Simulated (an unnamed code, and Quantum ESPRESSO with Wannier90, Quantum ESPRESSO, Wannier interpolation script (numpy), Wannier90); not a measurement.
**Ni: Hall conductivities by two programs**

Aim: run one cell of Ni through two programs and see how far the Hall conductivities agree.

Calculated with the unnamed code, and Quantum ESPRESSO with Wannier90; PBE, plane waves, spinors with spin–orbit coupling; Wannier interpolation.

**What experiment says.** Anomalous Hall conductivity: -646 S/cm (counted along the magnetisation); bulk nickel, as quoted in X. Wang, D. Vanderbilt, J. R. Yates and I. Souza, arXiv:0708.0858 (2007), Table II.

This is a report of a sequence of runs, with most program output left out.

### 1. Starting point

Symmetry: Fm-3m, No. 225, cubic system. Conventional cell: a = 3.524 Å, b = 3.524 Å, c = 3.524 Å, α = 90.00°, β = 90.00°, γ = 90.00°. Ni has 12 Ni at 2.49 Å nearest.

The cell is taken from the Crystallography Open Database. 

### 2. The state with spin–orbit coupling, the unnamed code

Without spin–orbit coupling the anomalous Hall conductivity of a collinear magnet vanishes, so the run uses two-component states. It also sets the energy scale for the windows of the Wannier step. With the coupling on, the direction of the moments lowers the symmetry and decides which components may be finite. A path through the zone is solved too, as a test for the model.

Starting order: parallel moments, majority spin along (0.58, 0.58, 0.58).

Contents of input.yaml:

```yaml
crystal:
  lattice:
    - [0.0, 1.761935, 1.761935]
    - [1.761935, 0.0, 1.761935]
    - [1.761935, 1.761935, 0.0]
  atoms:
    - { symbol: Ni, position: [0.0, 0.0, 0.0], spin: 0.8, spin_axis: [0.57735027, 0.57735027, 0.57735027] }
kpoints:
  mp_grid: { grid: [10, 10, 10] }
  band_path:
    path:
      - [0.0, 0.0, 0.0]
      - [0.5, 0.0, 0.5]
      - [0.625, 0.25, 0.625]
      - [0.375, 0.375, 0.75]
      - [0.0, 0.0, 0.0]
      - [0.5, 0.5, 0.5]
    npoints: 15
scf:
  occupations: { method: fermi_dirac, width: 0.05 }
  n_extra_bands: 10
  max_iter: 120
hamiltonian:
  xc: pbe
  pseudopotentials: { kind: nc_fr }
magnetization:
  noncollinear: true
  spin_orbit: true
basis:
  ecutwfc: 1070.0
output:
  write_bands: true
  eigenvalues: true
checkpoint:
  write: ck
```

Launch:

```bash
$ dft run input.yaml --threads 4 --pin off --max-ram 8192MiB --backend cpu --events-out ev --progress --plain --runs-dir out
```

Wall time 22 s (4 threads of Arm Neoverse N1, shared host); peak memory 0.46 GiB; 85 s of CPU time.

Numbers from this step:

* Fermi energy: 18.50 eV
* magnetization: 0.7237 μB

The run ends ferromagnetic, in the typed pattern.

The cutoff lies under the one recommended for these potentials, to save time; total energies need not be converged at it.

### 3. Overlaps and projections

Hall sums need up to millions of k-points, far too many to solve directly. Wannier functions carry the Hamiltonian from a coarse mesh to any point. States in the frozen window are kept exactly on the mesh, and the wide outer window gives the s and p orbitals states to project on.

Trial orbitals: Ni 4s, Ni 4p and Ni 3d (18 spinor functions). The windows are counted from the Fermi energy of the run before: outer to 48.0 eV above it, frozen to 3.0 eV.

input.yaml, the sections that differ from step 2:

```yaml
kpoints:
  mp_grid: { grid: [10, 10, 10] }
checkpoint:
  read: ck
  post_process_only: true
output:
  wannier:
    kmesh: [7, 7, 7]
    projections:
      - { species: Ni, l: s, shell: 4 }
      - { species: Ni, l: p, shell: 4 }
      - { species: Ni, l: d, shell: 3 }
    seedname: w
    disentanglement:
      window: [9.21, 66.5]
      frozen_window: [9.21, 21.5]
      conv_tol: 1.0e-07
      mix: 0.5
    minimise: true
    conv_tol: 1.0e-05
    max_iter: 1500
    write_tb: true
    ahc: { kmesh: [21, 21, 21], sigma_tolerance_s_per_cm: 10.0 }
# crystal, scf, hamiltonian, magnetization, basis: as in step 2
```

Elapsed: 2.9 min, on 4 threads; peak memory 1 GiB.

Read from the output:

```
gauge-invariant spread                         : 9.513 Å²
total spread                                   : 12.21 Å²
line searches of the spread                    : 55
subspace iterations                            : 73
mean miss of frozen states between mesh points : 0.007134 eV
```

The run warns that some states missed the solver's threshold; the test on the path below shows whether that reached the model.

### 4. Sums over the zone

Now the model is summed over the zone. Several meshes show the convergence; the finer ones use the symmetry of the state to skip equivalent points.

A script picks the subspace from the projections, lowers the spread by a short descent, and takes spin and orbital operators from the orthonormalised projections. Pairs of states closer than 0.02 eV are damped in the spin and orbital sums (the key broadening serves the optics alone). Meshes are rounded to multiples of the Wannier mesh, and the results are averaged over the point group, which imposes its zeros and equalities. The tops of the windows are set anew from the energies on the Wannier mesh. Vectors are given as (σ_yz, σ_zx, σ_xy). The axis is that of the majority spin, which the programs print as a positive magnetization (up less down electrons); the magnetic moment of electrons points against their spin, so papers that count along it give the other sign.

Contents of berry.in:

```
seed = w
model = projections
fermi_energy = 18.50461
temperature = 300
threads = 4
electrons = 10
moments = 0.426 0.426 0.426
meshes = 49 49 49  105 105 105  154 154 154
reduce_mesh = true
outer_window = 9.21 59.97
frozen_window = 9.21 21.50
subspace_iterations = 15
spread_steps = 150
start = atomic
broadening = 0.2
plane = -0.0 -0.5 -0.5  0 1 0  0 0 1
plane_points = 61
node_window = 0.2
node_mesh = 14
tight_binding_limit = true
bands_file = bands.tsv
path = 0 0 0  0.5 0 0.5  0.625 0.25 0.625  0.375 0.375 0.75  0 0 0  0.5 0.5 0.5
check_window = 1.5
```

Launch:

```bash
$ python berry.py berry.in
```

The job ended after 4.2 min (4 threads; peak memory 0.49 GiB).

The model follows the run's bands within 1.5 eV of the Fermi energy to 12 meV r.m.s. and 102 meV at worst, inside the 50 and 400 meV that were set as limits.

On the meshes from coarse to fine the Hall conductivity along the spin axis at 300 K reads 2121, 2041 and 2083 S/cm. The last step changes it by about 2 %, so at the Fermi energy the sum has settled for this model.

T = 300 K, mesh [154, 154, 154]. The anomalous Hall conductivity, yz = zx = xy by shift of the Fermi energy, zero at the neutral filling:

shift of the Fermi energy (eV), anomalous Hall conductivity, yz = zx = xy (S/cm) and a bar from the least value:
```
    -1.50       -334 ##############
    -1.40       -193 ###############
    -1.30       -306 ##############
    -1.20       -467 ############
    -1.10       -799 #########
    -1.00      -1100 #####
    -0.90      -1362 ###
    -0.80      -1604 
    -0.65       -836 ########
    -0.55       -331 ##############
    -0.45       -159 ###############
    -0.35         -3 #################
    -0.25        210 ###################
    -0.15        585 #######################
    -0.05       1152 #############################
     0.00       1202 ##############################
     0.05       1059 ############################
     0.15        834 ##########################
     0.25        648 ########################
     0.35        426 ######################
     0.45        206 ###################
     0.55        141 ###################
     0.65        110 ##################
     0.80         80 ##################
     0.90         67 ##################
     1.00         57 ##################
     1.10         49 ##################
     1.20         42 ##################
     1.30         37 ##################
     1.40         33 #################
     1.50         29 #################
```

### 5. SCF on spinors, Quantum ESPRESSO

The second program starts from the same cell and the same pattern of moments (typed as fractions of the valence charge, somewhat larger).

Starting order: parallel moments, majority spin along (0.58, 0.58, 0.58).

Contents of scf.in:

```
&control
  calculation = 'scf', prefix = 'w', outdir = './tmp', pseudo_dir = './pseudo'
/
&system
  ibrav = 0, nat = 1, ntyp = 1
  ecutwfc = 83
  occupations = 'smearing', smearing = 'fd', degauss = 0.003675
  nbnd = 29
  noncolin = .true., lspinorb = .true.
  starting_magnetization(1) = 0.067, angle1(1) = 54.7356, angle2(1) = 45.0000
/
&electrons
  conv_thr = 1e-09, mixing_beta = 0.4, mixing_mode = 'plain', electron_maxstep = 100
/
CELL_PARAMETERS angstrom
 0.00000000 1.76193500 1.76193500
 1.76193500 0.00000000 1.76193500
 1.76193500 1.76193500 0.00000000
ATOMIC_SPECIES
 Ni 1.0 Ni.upf
ATOMIC_POSITIONS crystal
 Ni 0.00000000 0.00000000 0.00000000
K_POINTS automatic
 10 10 10 0 0 0
```

Launch:

```bash
$ OMP_NUM_THREADS=1 mpirun -n 4 pw.x -nk 4 -in scf.in > scf.out
```

This step gave:

- Fermi energy: 18.50 eV
- magnetization: 0.42, 0.42, 0.42 μB
- absolute magnetization: 0.82 μB

The run ends ferromagnetic, in the typed pattern.

### 6. Non-self-consistent run

This interface needs every point of a uniform mesh, without symmetry, and many empty states for the outer window.

Contents of nscf.in:

```
&control
  calculation = 'nscf', prefix = 'w', outdir = './tmp', pseudo_dir = './pseudo', verbosity = 'low'
/
&system
  ibrav = 0, nat = 1, ntyp = 1
  ecutwfc = 83
  occupations = 'smearing', smearing = 'fd', degauss = 0.003675
  nbnd = 46
  noncolin = .true., lspinorb = .true.
  starting_magnetization(1) = 0.067, angle1(1) = 54.7356, angle2(1) = 45.0000
  nosym = .true., noinv = .true.
/
&electrons
  conv_thr = 1e-09, mixing_beta = 0.4, mixing_mode = 'plain', electron_maxstep = 100, diago_full_acc = .true.
/
CELL_PARAMETERS angstrom
 0.00000000 1.76193500 1.76193500
 1.76193500 0.00000000 1.76193500
 1.76193500 1.76193500 0.00000000
ATOMIC_SPECIES
 Ni 1.0 Ni.upf
ATOMIC_POSITIONS crystal
 Ni 0.00000000 0.00000000 0.00000000
K_POINTS crystal
343
 0.0000000000 0.0000000000 0.0000000000 0.00291545
 0.0000000000 0.0000000000 0.1428571429 0.00291545
 0.0000000000 0.0000000000 0.2857142857 0.00291545
 ... (the rest of the uniform mesh)
```

Launch:

```bash
$ OMP_NUM_THREADS=1 mpirun -n 4 pw.x -nk 4 -in nscf.in > nscf.out
```

### 7. Overlaps, projections and spin matrices

Overlaps between neighbouring points give spreads and the position operator; the spin matrices serve the spin current.

Contents of pw2wan.in:

```
&inputpp
  outdir = './tmp', prefix = 'w', seedname = 'w'
  write_mmn = .true., write_amn = .true., write_spn = .true., spn_formatted = .true., write_uHu = .true.
/
```

Launch:

```bash
$ OMP_NUM_THREADS=1 mpirun -n 4 pw2wannier90.x -in pw2wan.in > pw2wannier90.out
```

### 8. Wannier90

The subspace is chosen for smoothness across the zone with the frozen states kept; with no localisation steps the functions are the projections of the trial orbitals on that subspace.

Contents of w.win:

```
num_wann = 18
num_bands = 38
exclude_bands = 1-8
dis_win_max = 59.91
dis_froz_max = 21.5
dis_num_iter = 100
dis_conv_tol = 1e-7
dis_mix_ratio = 0.8
num_iter = 0
conv_tol = 1e-6
conv_window = 4
num_print_cycles = 50
guiding_centres = true
spinors = true
spn_formatted = true
write_u_matrices = true
begin projections
f=0.000000,0.000000,0.000000:s;p;d
end projections
begin unit_cell_cart
ang
 0.00000000 1.76193500 1.76193500
 1.76193500 0.00000000 1.76193500
 1.76193500 1.76193500 0.00000000
end unit_cell_cart
begin atoms_frac
Ni 0.00000000 0.00000000 0.00000000
end atoms_frac
mp_grid = 7 7 7
begin kpoints
 0.0000000000 0.0000000000 0.0000000000
 0.0000000000 0.0000000000 0.1428571429
 0.0000000000 0.0000000000 0.2857142857
 ... (the rest of the uniform mesh)
end kpoints
```

Launch:

```bash
$ OMP_NUM_THREADS=1 mpirun -n 4 wannier90.x w > wannier90.out
```

Read from the output:

```yaml
gauge_invariant_spread: 10.50 Å²
diagonal_spread: 4.12e-5 Å²
off_diagonal_spread: 9.628 Å²
total_spread: 20.13 Å²
```

Interpolated by postw90 (geninterp) along a path through the zone, the model misses the run's bands near the Fermi energy by 18 meV r.m.s. (182 meV at most).

### 9. Berry-phase sums

The same sums are made on Wannier90's model.

A script takes Wannier90's subspace and gauge as they are, with no iterations of its own, and reads the exact spin matrices. Pairs of states closer than 0.02 eV are damped in the spin and orbital sums (the key broadening serves the optics alone). Meshes are rounded to multiples of the Wannier mesh, and the results are averaged over the point group, which imposes its zeros and equalities. Vectors are given as (σ_yz, σ_zx, σ_xy). The axis is that of the majority spin, which the programs print as a positive magnetization (up less down electrons); the magnetic moment of electrons points against their spin, so papers that count along it give the other sign.

Contents of berry.in:

```
seed = w
model = wannier90
reduce_mesh = true
fermi_energy = 18.50483
temperature = 300
threads = 4
electrons = 10
moments = 0.441 0.441 0.441
meshes = 49 49 49  105 105 105  154 154 154
outer_window = 9.16 59.91
frozen_window = 9.16 21.5
broadening = 0.2
plane = -0.5 -0.0 -0.5  1 0 0  0 0 1
plane_points = 61
node_window = 0.2
node_mesh = 14
```

Launch:

```bash
$ python berry.py berry.in
```

Elapsed: 3.6 min, on 4 threads; peak memory 0.39 GiB.

The model follows the run's bands within 1.5 eV of the Fermi energy to 18 meV r.m.s. and 182 meV at worst, inside the 50 and 400 meV that were set as limits.

On the meshes from coarse to fine the Hall conductivity along the spin axis at 300 K reads 2093, 2218 and 2112 S/cm. The last step changes it by about 5 %.

### 10. Side by side

Potentials: norm-conserving in the unnamed code, norm-conserving in Quantum ESPRESSO (the same PseudoDojo files). Cutoffs 1070 and 1129.3 eV, self-consistent meshes 10×10×10 and 10×10×10, smearing 0.05 and 0.05 eV.

| quantity | unnamed code | Quantum ESPRESSO |
| --- | --- | --- |
| Hall conductivity along the spin axis (S/cm) | 2083 | 2112 |
| miss along the path near the Fermi energy, r.m.s. (eV) | 0.01232 | 0.0179 |

The runs together, line yz. Table of anomalous Hall conductivity, yz by shift of the Fermi energy, zero at the neutral filling:

| shift of the Fermi energy (eV) | unnamed code (S/cm) | Quantum ESPRESSO (S/cm) |
| --- | --- | --- |
| -1.50 | -334 | -333 |
| -1.40 | -193 | -178 |
| -1.30 | -306 | -289 |
| -1.20 | -467 | -435 |
| -1.10 | -799 | -780 |
| -1.00 | -1100 | -1085 |
| -0.90 | -1362 | -1342 |
| -0.80 | -1604 | -1555 |
| -0.65 | -836 | -832 |
| -0.55 | -331 | -335 |
| -0.45 | -159 | -159 |
| -0.35 | -2.8 | 1.8 |
| -0.25 | 210 | 228 |
| -0.15 | 585 | 632 |
| -0.05 | 1152 | 1223 |
| 0.00 | 1202 | 1220 |
| 0.05 | 1059 | 1035 |
| 0.15 | 834 | 818 |
| 0.25 | 648 | 635 |
| 0.35 | 426 | 415 |
| 0.45 | 206 | 200 |
| 0.55 | 141 | 138 |
| 0.65 | 110 | 108 |
| 0.80 | 80.2 | 79.6 |
| 0.90 | 66.9 | 66.5 |
| 1.00 | 56.7 | 56.5 |
| 1.10 | 48.6 | 48.5 |
| 1.20 | 42.2 | 42.1 |
| 1.30 | 37 | 36.9 |
| 1.40 | 32.6 | 32.6 |
| 1.50 | 29 | 28.8 |

### 11. A check by hand

The volume an atom is 10.94 Å³, and its cube root, d = 2.22 Å, serves as a length scale. One conductance quantum over that length gives (e²/h)/d = 3.874×10⁻⁵ S / 2.22×10⁻⁸ cm = 1745 S/cm. The computed 2112 S/cm is 1.21 of that. For a sample with a resistivity of 50 μΩ cm (σ = 2×10⁴ S/cm, a value assumed for the example) the Hall angle would be 2112/20000 = 11 %.

### 12. Summary of results

- Hall conductivity along the spin axis, the unnamed code: 2083 S/cm
- Hall conductivity along the spin axis, Quantum ESPRESSO: 2112 S/cm

**Reading.** The Hall conductivities, 2083 and 2112, differ by 1.4 % of the larger, which lies inside the last mesh step of the sums (105), so no difference between the programs is shown. A shift of the Fermi energy by ±0.1 eV moves the largest component of the unnamed-code model between 867 and 1202 S/cm. Leaving out the off-diagonal position elements (the tight-binding limit) moves the Hall vector by 0.014 %. Over the scan the two curves (yz) lie furthest apart at a shift of -0.05 eV (1152 against 1223), which is 4.5 % of the larger curve's peak. Both models are summed by one script on like meshes, so this tests the states and the Wannier functions, not the sum. The spin operators differ too: projected for the unnamed code, exact for Quantum ESPRESSO. postw90, at 0 K, on coarse meshes and at the typed Fermi energy, gives a Hall vector of (622, 622, 622) S/cm on 35×35×35; sums at 0 K on such meshes scatter widely, and this one lies far from the dense value. The self-consistent runs give net moments of 0.72 and 0.73 μB a cell. No headline spin Hall value is taken, since the listed components don't have their spin along these moments. Only the intrinsic part is computed; wherever there are carriers, scattering adds side-jump and skew parts of either sign. The typed magnetic state was kept.

Computed beside measured (counted along the magnetisation):

```
             run  computed (S/cm)  measured  ratio
         unnamed            -2083      -646   3.22
Quantum ESPRESSO            -2112      -646   3.27
```

Verdict: The last run gives 3.27 of the measured value, a clear miss. The cited paper computes -2203 S/cm itself, close to the value here, so the miss is not peculiar to this run. The direction of the moments in the measurement isn't matched here. Measured values hold side-jump and skew-scattering parts, disorder and temperature, and differ between samples; the intrinsic part is sensitive to where the functional puts states near the Fermi energy.

[Logs and program files are shortened in this print: banners, set-up blocks, solver, clock and traceback lines can be left out without a mark of their own.]

[Logs are printed without paths, hosts, clocks, repeated set-up lines and the standing remarks that a program may print on its own settings, such as how far it seeks lower states.]

[Hosts, paths, dates, database ids (printed as entryN), source tags and the programs' standing remarks are cut or masked in the printed files.]

[Where a cell is said to come from a database of computed structures, the database is the Materials Project.]

[Lattice constants of own cells that a recipe calls measured were typed without a cited source.]

[This study's Quantum ESPRESSO runs used version 7.5.]
